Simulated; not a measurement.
# Charge state −1 of Sb_Zn-S_F in KZnF3 (Pm-3m), part 2 of 3

Aim: the structure, spin and electronic states of Sb_Zn-S_F in KZnF3 (Pm-3m) with charge −1. The model is a cell of 40 host atoms with 1 Zn and 1 F taken out and 1 Sb and 1 S put in.

Plane-wave PAW DFT, PBEsol; relaxation and single points of a defect supercell at fixed charge in a uniform background.

So far: Starting point; Geometry, PBEsol.

## (2) Geometry, PBEsol (continued)

Level of this step: plane-wave PAW DFT, PBEsol; relaxation of all atoms of a defect supercell at fixed charge in a uniform background.

The steps of the relaxation:

```
step  energy less that of the first step (eV)  largest force component (eV/Å)
   1                                   0.0000                          5.8820
   2                                  -2.0180                          2.6098
   3                                  -2.6271                          0.7414
   4                                  -3.0333                          0.7988
   5                                  -3.3910                          1.2252
   6                                  -3.7762                          0.5284
   7                                  -4.0984                          0.3439
   8                                  -4.2728                          0.3034
   9                                  -4.3808                          0.1636
  10                                  -4.3939                          0.2236
  11                                  -4.4003                          0.2362
  12                                  -4.4131                          0.1022
  13                                  -4.4184                          0.0164
  14                                  -4.4184                          0.0164
```

The atoms that moved most (Å, from the sites as typed, ahead of the random displacement, the mean shift of all atoms taken out):

```
atom      dx      dy      dz  length
 F25  -0.174   0.877  -0.306   0.945
 F23  -0.292  -0.342   0.624   0.769
Sb22  -0.168  -0.330  -0.496   0.619
 F24   0.478  -0.252   0.263   0.602
 F34  -0.544   0.117   0.027   0.557
  S3  -0.023   0.457  -0.267   0.530
  F5   0.496  -0.080   0.007   0.502
 K11  -0.044   0.281  -0.334   0.439
```

The relaxed structure:

```xyz
40
Lattice="8.1038 0.0000 0.0000 0.0000 8.1038 0.0000 0.0000 0.0000 8.1038" Properties=species:S:1:pos:R:3 pbc="T T T"
K     0.1061   -0.1564   -0.0461
Zn    2.0240    1.9110    2.0565
S    -0.0197    2.4856    1.7571
F     1.7719   -0.1471    2.0183
F     2.5244    1.9488    0.0057
K     0.0862    0.0804    4.1697
Zn    2.0581    2.0260    6.1755
F     0.0386    1.9571    6.3890
F     2.0738   -0.0346    6.0890
F     1.7718    2.0859    4.2451
K    -0.0412    4.3358   -0.3358
Zn    2.0460    6.0154    2.0455
F     0.0282    5.7487    1.9740
F     2.4152    4.1011    2.0821
F     1.9898    6.0725   -0.0452
K     0.0556    4.1392    4.1148
Zn    2.0389    6.0700    6.0356
F     0.0258    6.2072    5.9889
F     1.9996    4.0763    6.1357
F     2.0752    6.0542    4.0706
K     3.9236   -0.2012   -0.1623
Sb    5.9124    1.6987    1.5288
F     3.7632    1.6875    2.6482
F     6.5591   -0.2493    2.2878
F     5.9066    2.9064   -0.3071
K     4.1308   -0.1261    4.2216
Zn    6.1076    2.0577    6.0525
F     4.0643    2.0026    5.9354
F     6.0412   -0.0028    6.2675
F     6.2160    1.7961    4.1742
K     3.8898    4.2479   -0.0014
Zn    6.0775    5.9833    2.0344
F     4.0529    6.4571    1.9581
F     5.5372    4.1716    2.0521
F     6.0954    6.0665   -0.0452
K     4.0667    3.9074    4.0974
Zn    6.0802    6.0990    6.0446
F     4.0481    6.0132    6.0947
F     6.2039    4.1456    5.7224
F     6.0326    6.1461    4.0764
```

The largest force component ends at 0.0164 eV/Å, within the tolerance of 0.02 eV/Å. The energy fell by 4.42 eV, counted from the randomly displaced start.

Neighbours of the ideal centre at the end:

```csv
atom,distance (Å)
S3,1.127
Sb22,1.320
F30,2.331
F24,2.351
F34,2.649
F25,2.761
Zn2,3.039
K6,3.097
```

## (3) Levels and charges at this geometry

This run also reports how far each state near the gap is spread, and the spin density at the nuclei.

The input, qm1_M1.point/input.yaml:

```yaml
crystal:
  checkpoint: "../qm1_M1.relax.run"
  host: checkpoint
total_charge: -1
basis:
  ecutwfc: 420
  xc_grid: 2
hamiltonian:
  xc: pbesol
kpoints:
  mp_grid: { grid: [1, 1, 1], shift: [0.25, 0.25, 0.25] }
magnetization:
  spin_polarized: true
  initial_magnetization: 1
  spin_locking: { lock_magnetization: hard }
scf:
  occupations: { method: fixed }
  max_iter: 80
output:
  forces: true
  eigenvalues: true
  charged_corrections:
    epsilon: 2.43
    static_epsilon: 9.94
    defect_position: [0.875, 0.25, 0.25]
  eigenstates: { localisation: true }
  populations: true
  efg: {}
  band_densities: [{ bands: [v1, v1] }, { bands: [c1, c1] }]
  write_density: true
  write_potential: true
  volumetric_format: npy
checkpoint:
  read: "../qm1_M1.relax.run"
  write: "../qm1_M1.point.run"
  compress: false
  write_wavefunctions: false
  write_every: 100000
```

The run is started by

```
dft run input.yaml --threads 2 --pin off --max-ram 3768MiB --backend cpu --events-out ev --progress --plain --runs-dir out
```

Numbers of over 12 decimals in the logs are rounded to 6 here.

Log:

```text
[...]
crystal.checkpoint: the structure is that of <dir>, a `relax` run, at its step 14: its result, under pbesol at a charge of -1 e; 40 atoms read, 0 with a starting moment; crystal.structure_sha256 for this input is
Sb: output.efg is read without spin–orbit coupling, which moves field gradients at and beside such atoms by some per cent and up to a factor of two; PAW files take it under magnetization.noncollinear and magnetization.spin_orbit
[...]
Crystal: 40 atoms, lattice volume = 532.195 Å³
Basis set: ecut = 420 eV, 10395 PW (Γ), exchange–correlation on 120×120×120 points (8 copies of the dense FFT grid, shifted against one another)
Bands: 210, of which v1, the nominal top of the filled ones, is band 170 counted from 1 (169 counted from 0)
Symmetry: 1 space group operations
[...]
k-points: 1
[...]
Starting moments: Σ|m| = 1 μB on 40 of 40 sites; this step starts from the density that it was given
[...]
SCF iter   1: F=—  HF=-60820.518737 eV  |F-HF|=—  |Δ(HF+E_count)|=         —  Δρ=1.27e-6 (↑1.27e-6 ↓1.27e-6)  dr2=3.75e-8  dr2_m=5.58e-11  M=1.000 μB ∫|m|=1.048 μB  β_m=0.30  ethr=3.50e-11  ⟨swp⟩=3.5  Hψ=1045  notcnv=0
[...]
SCF iter   2: F=-60820.518737 eV  HF=-60820.518737 eV  |F-HF|=1.25e-8  |Δ(HF+E_count)|=   4.58e-9  Δρ=8.29e-7 (↑8.29e-7 ↓8.24e-7)  dr2=2.19e-8  dr2_m=3.22e-11  M=1.000 μB ∫|m|=1.048 μB  ethr=1.11e-11  ⟨swp⟩=6.5  Hψ=2022  notcnv=0
SCF 1 converged in 2 iterations: F = -60820.518737 eV  dr2 = 2.19e-8
[...]
SCF converged after 2 iterations
Magnetization: 1.0000 μB (170.0000 up, 169.0000 down)
Absolute magnetization: 1.0533 μB (∫|ρ↑−ρ↓|, with the PAW one-centre terms)
[...]
Per-site moments (μB) at R_I (Å): [(0.00949856, 1.094203), (0.00606694, 0.763420), (0.030862, 0.884365), [... 37 left out ...]
Free energy (F): -60820.518737 eV
[...]
Internal energy: -60820.518737 eV  (E = F + TS)
E sigma→0 (E₀):  -60820.518737 eV
Fermi energy:    8.239219 (↑ 8.239219, ↓ 5.651862) eV
[...]
--- Forces (eV/Å), atoms counted from 1 ---
  atom   1  K     -0.00215392     0.00173561     0.00600005
  atom   2  Zn    -0.00758026     0.00010047    -0.00702864
  atom   3  S      0.00837030    -0.00922036     0.01106115
  [... 2 atoms left out ...]
  atom   6  K     -0.00175259     0.00360212     0.00012121
  [... 9 atoms left out ...]
  atom  16  K      0.00319190     0.00028659     0.00077436
  [... 5 atoms left out ...]
  atom  22  Sb     0.00992759    -0.01244998    -0.00306836
  [... 1 atom left out ...]
  atom  24  F      0.00363403     0.00653800    -0.01016015
  atom  25  F      0.00917241     0.01239260     0.00259417
  [... 4 atoms left out ...]
  atom  30  F     -0.00518872    -0.00472964     0.01635479
  [... 3 atoms left out ...]
  atom  34  F     -0.00828867     0.00860141    -0.00127505
  [... 6 atoms left out ...]
  max |Σ_I F_I| component: 2.51e-5 eV/Å
--- PAW observables at the nuclei: V_zz in 10²¹ V/m², potentials from the cell's mean, atoms counted from 1 ---
  atom   1  K  V_zz =    +0.981038   η = 0.8806   by run symmetry: allowed
            electrostatic potential = -2067.000963 V   contact ρ = 34665.641219 e/Å³   contact ρ_s (e/Å³): all electrons +0.196779, valence +0.200991
  atom   2  Zn V_zz =   -10.203242   η = 0.0463   by run symmetry: allowed
[...]
atom   3  S  V_zz =   +13.702527   η = 0.3355   by run symmetry: allowed
[...]
atom   6  K  V_zz =    -1.252144   η = 0.6488   by run symmetry: allowed
[...]
atom  16  K  V_zz =    -1.538595   η = 0.1205   by run symmetry: allowed
[...]
atom  22  Sb V_zz =   +56.781683   η = 0.7546   by run symmetry: allowed
[...]
atom  24  F  V_zz =    +8.825427   η = 0.2164   by run symmetry: allowed
[...]
atom  25  F  V_zz =    +7.089663   η = 0.4625   by run symmetry: allowed
[...]
atom  30  F  V_zz =    +8.771230   η = 0.0058   by run symmetry: allowed
[...]
atom  34  F  V_zz =    +9.424150   η = 0.0735   by run symmetry: allowed
[...]
--- Charged-cell corrections in eV (Makov–Payne, q = -1.000 e, ε = 2.430 of the electrons, 9.940 with the ions) ---
[...]
E_corr1          = +1.037362  (monopole, q²α_M/2εL)
  F Makov-Payne    = n/a  (the rows are of the electrons' constant alone; dft place-levels tells what screens the charge)
[...]
--- Band table (eV) ---
[...]
--- Löwdin populations: 40 sites ---
  site symbol       q [e]    m [muB]
     0      K      8.2251     0.0087
     1     Zn     10.5377     0.0209
     2      S      6.7571     0.0548
  [... 2 atoms left out ...]
     5      K      8.2113     0.0004
  [... 9 atoms left out ...]
    15      K      8.2165     0.0003
  [... 5 atoms left out ...]
    21     Sb     14.1171     0.6896
  [... 1 atom left out ...]
    23      F      7.6234     0.0181
    24      F      7.6233     0.0163
  [... 4 atoms left out ...]
    29      F      7.6957     0.0153
  [... 3 atoms left out ...]
    33      F      7.6835     0.0219
  [... 6 atoms left out ...]
  spilling = 0.005146 (of n_electrons = 339.000000)
--- Band densities, each state counted as filled ---
  window                                       electrons  max residual (eV)  cut levels
  bands: [v1, v1]                    1.000000 + 1.000000             2.1e-5           0
  bands: [c1, c1]                    1.000000 + 1.000000             3.2e-5           0
```

It took 31 s on 2 threads of Arm Neoverse V1, shared host; peak memory 1.4 GiB; 60 s of CPU time.

States next to the filling edge at the first k-point, on the run's own zero (eigenstates.tsv). The participation number counts the atoms that a state is spread over, of 40; bands count from 0.

```
spin  band  energy (eV)  occupation  participation  largest share on  share
down   163        4.217        1.00           12.9              Zn27   0.13
down   164        4.300        1.00           16.6              Zn12   0.13
down   165        4.332        1.00           17.1              Zn27   0.12
down   166        5.297        1.00            7.0                S3   0.30
down   167        5.592        1.00            2.8                S3   0.59
down   168        5.652        1.00            2.6                S3   0.61
down   169        8.956        0.00            6.2              Sb22   0.37
down   170        9.814        0.00           23.7              Sb22   0.13
down   171       10.243        0.00            9.1              Sb22   0.27
down   172       10.595        0.00           11.5              Sb22   0.22
down   173       11.214        0.00           21.6               Zn7   0.14
  up   164        4.278        1.00           17.9              Zn32   0.13
  up   165        4.308        1.00           15.6               Zn7   0.13
  up   166        5.172        1.00            7.9                S3   0.25
  up   167        5.493        1.00            2.8                S3   0.58
  up   168        5.574        1.00            2.4                S3   0.64
  up   169        8.239        1.00            4.7              Sb22   0.43
  up   170        9.687        0.00           28.1              Sb22   0.08
  up   171       10.086        0.00            8.0              Sb22   0.30
  up   172       10.461        0.00           11.4              Sb22   0.22
  up   173       11.177        0.00           21.8               Zn7   0.14
  up   174       11.279        0.00           24.4              Zn17   0.09
```

Under PBEsol at one point at (¼, ¼, ¼), the highest filled state is spin up, spread over 5 of 40 atoms, and the lowest empty one, 0.72 eV above it, is spin down, spread over 6 of 40 atoms.

Valence electrons by atom (Löwdin), nearest atoms first, with the excess over far atoms of the same element, which can also hold differences between inequivalent host sites (the log counts sites from 0):

| atom | distance from the centre (Å) | electrons | excess |
| --- | --- | --- | --- |
| S3 | 1.13 | 6.757 | - |
| Sb22 | 1.32 | 14.117 | - |
| F30 | 2.33 | 7.696 | -0.028 |
| F24 | 2.35 | 7.623 | -0.101 |
| F34 | 2.65 | 7.684 | -0.041 |
| F25 | 2.76 | 7.623 | -0.101 |
| Zn2 | 3.04 | 10.538 | 0.073 |
| K6 | 3.10 | 8.211 | -0.003 |

The largest moments in the atoms' spheres: Sb22 0.14, S3 0.03, F34 0.02, F24 0.02, F23 0.02, F25 0.02 μB.

Contact couplings A = (2/3) μ0 ge μB gN μN ρs / (2S h), for each element's most abundant magnetic isotope:

```
atom  isotope  distance from the centre (Å)  contact spin density (e/Å³)  A (MHz)
 F34      19F                          2.65                        0.744    464.1
Sb22    121Sb                          1.32                         2.21    352.2
 F30      19F                          2.33                        0.506    315.4
 F23      19F                          3.40                        0.421    262.2
 F29      19F                          4.49                        0.237    147.6
  F5      19F                          4.07                        0.164    102.5
 F24      19F                          2.35                        0.142     88.8
 Zn2     67Zn                          3.04                         1.86     77.3
 F33      19F                          4.77                        0.104     64.9
 F25      19F                          2.76                        0.100     62.4
```

Spin density in the ac plane at fractional y = 0.250, through the centre, with atoms of Zn and F and Sb within 0.45 Å of it.

Ten even steps from '0' (-0.01 e/Å³) to '9' (0.13 e/Å³), each cell a mean:
```
00000000000000000000000
00000000000000000000000
00000000000000000000000
00000000000000000000000
10000000000000000000001
00000000000000000000000
00000000000000000000000
00000000000000000000000
00000000000000000000000
00000000000000000000000
00000000000000001100000
00000000000000001420000
00000000000000000100000
00000000000000111100000
10000000000210234421000
10000000001411379952001
10000000000101599862001
00110000000001454331000
01211000000001222210000
01111000000000000000000
01110000000000000111100
00000011000000001111100
00000011000000001111000
```
Columns run along a (8.1 Å), rows up along c (8.1 Å). Atoms in or near the plane, at fractional coordinates: Zn at (0.25, 0.25), F at (0.31, 0.00), Zn at (0.25, 0.76), F at (0.00, 0.79), F at (0.22, 0.52), Sb at (0.73, 0.19), F at (0.46, 0.33), Zn at (0.75, 0.75), F at (0.50, 0.73), F at (0.77, 0.52).

Valence density in the ac plane at fractional y = 0.250, through the centre, with atoms of Zn and F and Sb within 0.45 Å of it. It is the smooth field of the valence electrons, not physical close to the nuclei.

Values in e/Å³, 12 rows by 16 columns, each cell a mean:
```
 0  0  0  0  3  4  1  0  0  0  0  0  0  0  0  0
 3  1  0  1  1  0  0  0  0  0  0  0  1  0  0  1
 9  2  1  9 20  2  1  3  5  1  1  7 15  2  1  5
 1  0  0  3  5  1  1  4  7  1  0  5 10  1  0  1
 0  0  1  2  1  0  0  0  0  0  0  1  1  1  0  0
 0  0  2  9  5  0  0  0  0  0  0  3  7  2  0  0
 0  0  1  2  1  0  0  0  0  0  0  1  3  1  0  0
 0  0  0  1  1  0  1  4  2  0  0  0  0  0  0  0
 1  1  1  8 15  2  1  3  2  0  1  1  1  0  1  1
 1  1  1  4  7  1  0  0  0  0  2  8  6  1  1  1
 1  0  0  0  1  1  0  0  0  0  1  2  2  0  0  1
 0  0  0  1  5  7  1  0  0  0  0  0  0  0  0  0
```
Columns run along a (8.1 Å), rows up along c (8.1 Å). Atoms in or near the plane, at fractional coordinates: Zn at (0.25, 0.25), F at (0.31, 0.00), Zn at (0.25, 0.76), F at (0.00, 0.79), F at (0.22, 0.52), Sb at (0.73, 0.19), F at (0.46, 0.33), Zn at (0.75, 0.75), F at (0.50, 0.73), F at (0.77, 0.52).

Electrostatic potential energy in the ac plane at fractional y = 0.250, through the centre, with atoms of Zn and F and Sb within 0.45 Å of it. With pseudopotentials it is smooth inside the atoms' cores, unlike the true potential.

Ten even steps from '0' (-36 eV) to '9' (12 eV), each cell a mean:
```
99999710289999999999999
99999965799999999999999
79998778999999998889998
14885324799999975447983
01772002686238852014860
03862001582004841003772
68984113783005852014897
99997557897458975347999
99998789999999998789999
99982149999999997338999
99960028999999994005999
99971039999999995116999
99997589999999998569999
99999999997799999999999
99997557861269999999999
78874224751169876678987
25762002674589754347863
12662002699998633335741
13775224899998533334751
57898778999998633335875
89999987899999754457898
99999831499999887788999
99999600179999999899999
```
Columns run along a (8.1 Å; values clipped at the 3rd and 97th percentile), rows up along c (8.1 Å). Atoms in or near the plane, at fractional coordinates: Zn at (0.25, 0.25), F at (0.31, 0.00), Zn at (0.25, 0.76), F at (0.00, 0.79), F at (0.22, 0.52), Sb at (0.73, 0.19), F at (0.46, 0.33), Zn at (0.75, 0.75), F at (0.50, 0.73), F at (0.77, 0.52).

(Continued in part 3 of 3.)

[Logs are printed without paths, hosts, clocks, repeated set-up lines and the standing remarks that a program may print on its own settings, such as how far it seeks lower states.]

[Hosts, paths, dates, database ids (printed as entryN), source tags and the programs' standing remarks are cut or masked in the printed files.]

[A defect's name tells the site on which it was built; relaxed atoms can leave that site.]

[For some hosts the program warned that the k-mesh of the response run may be too coarse for force constants and the static dielectric constant; such warnings are not shown here.]
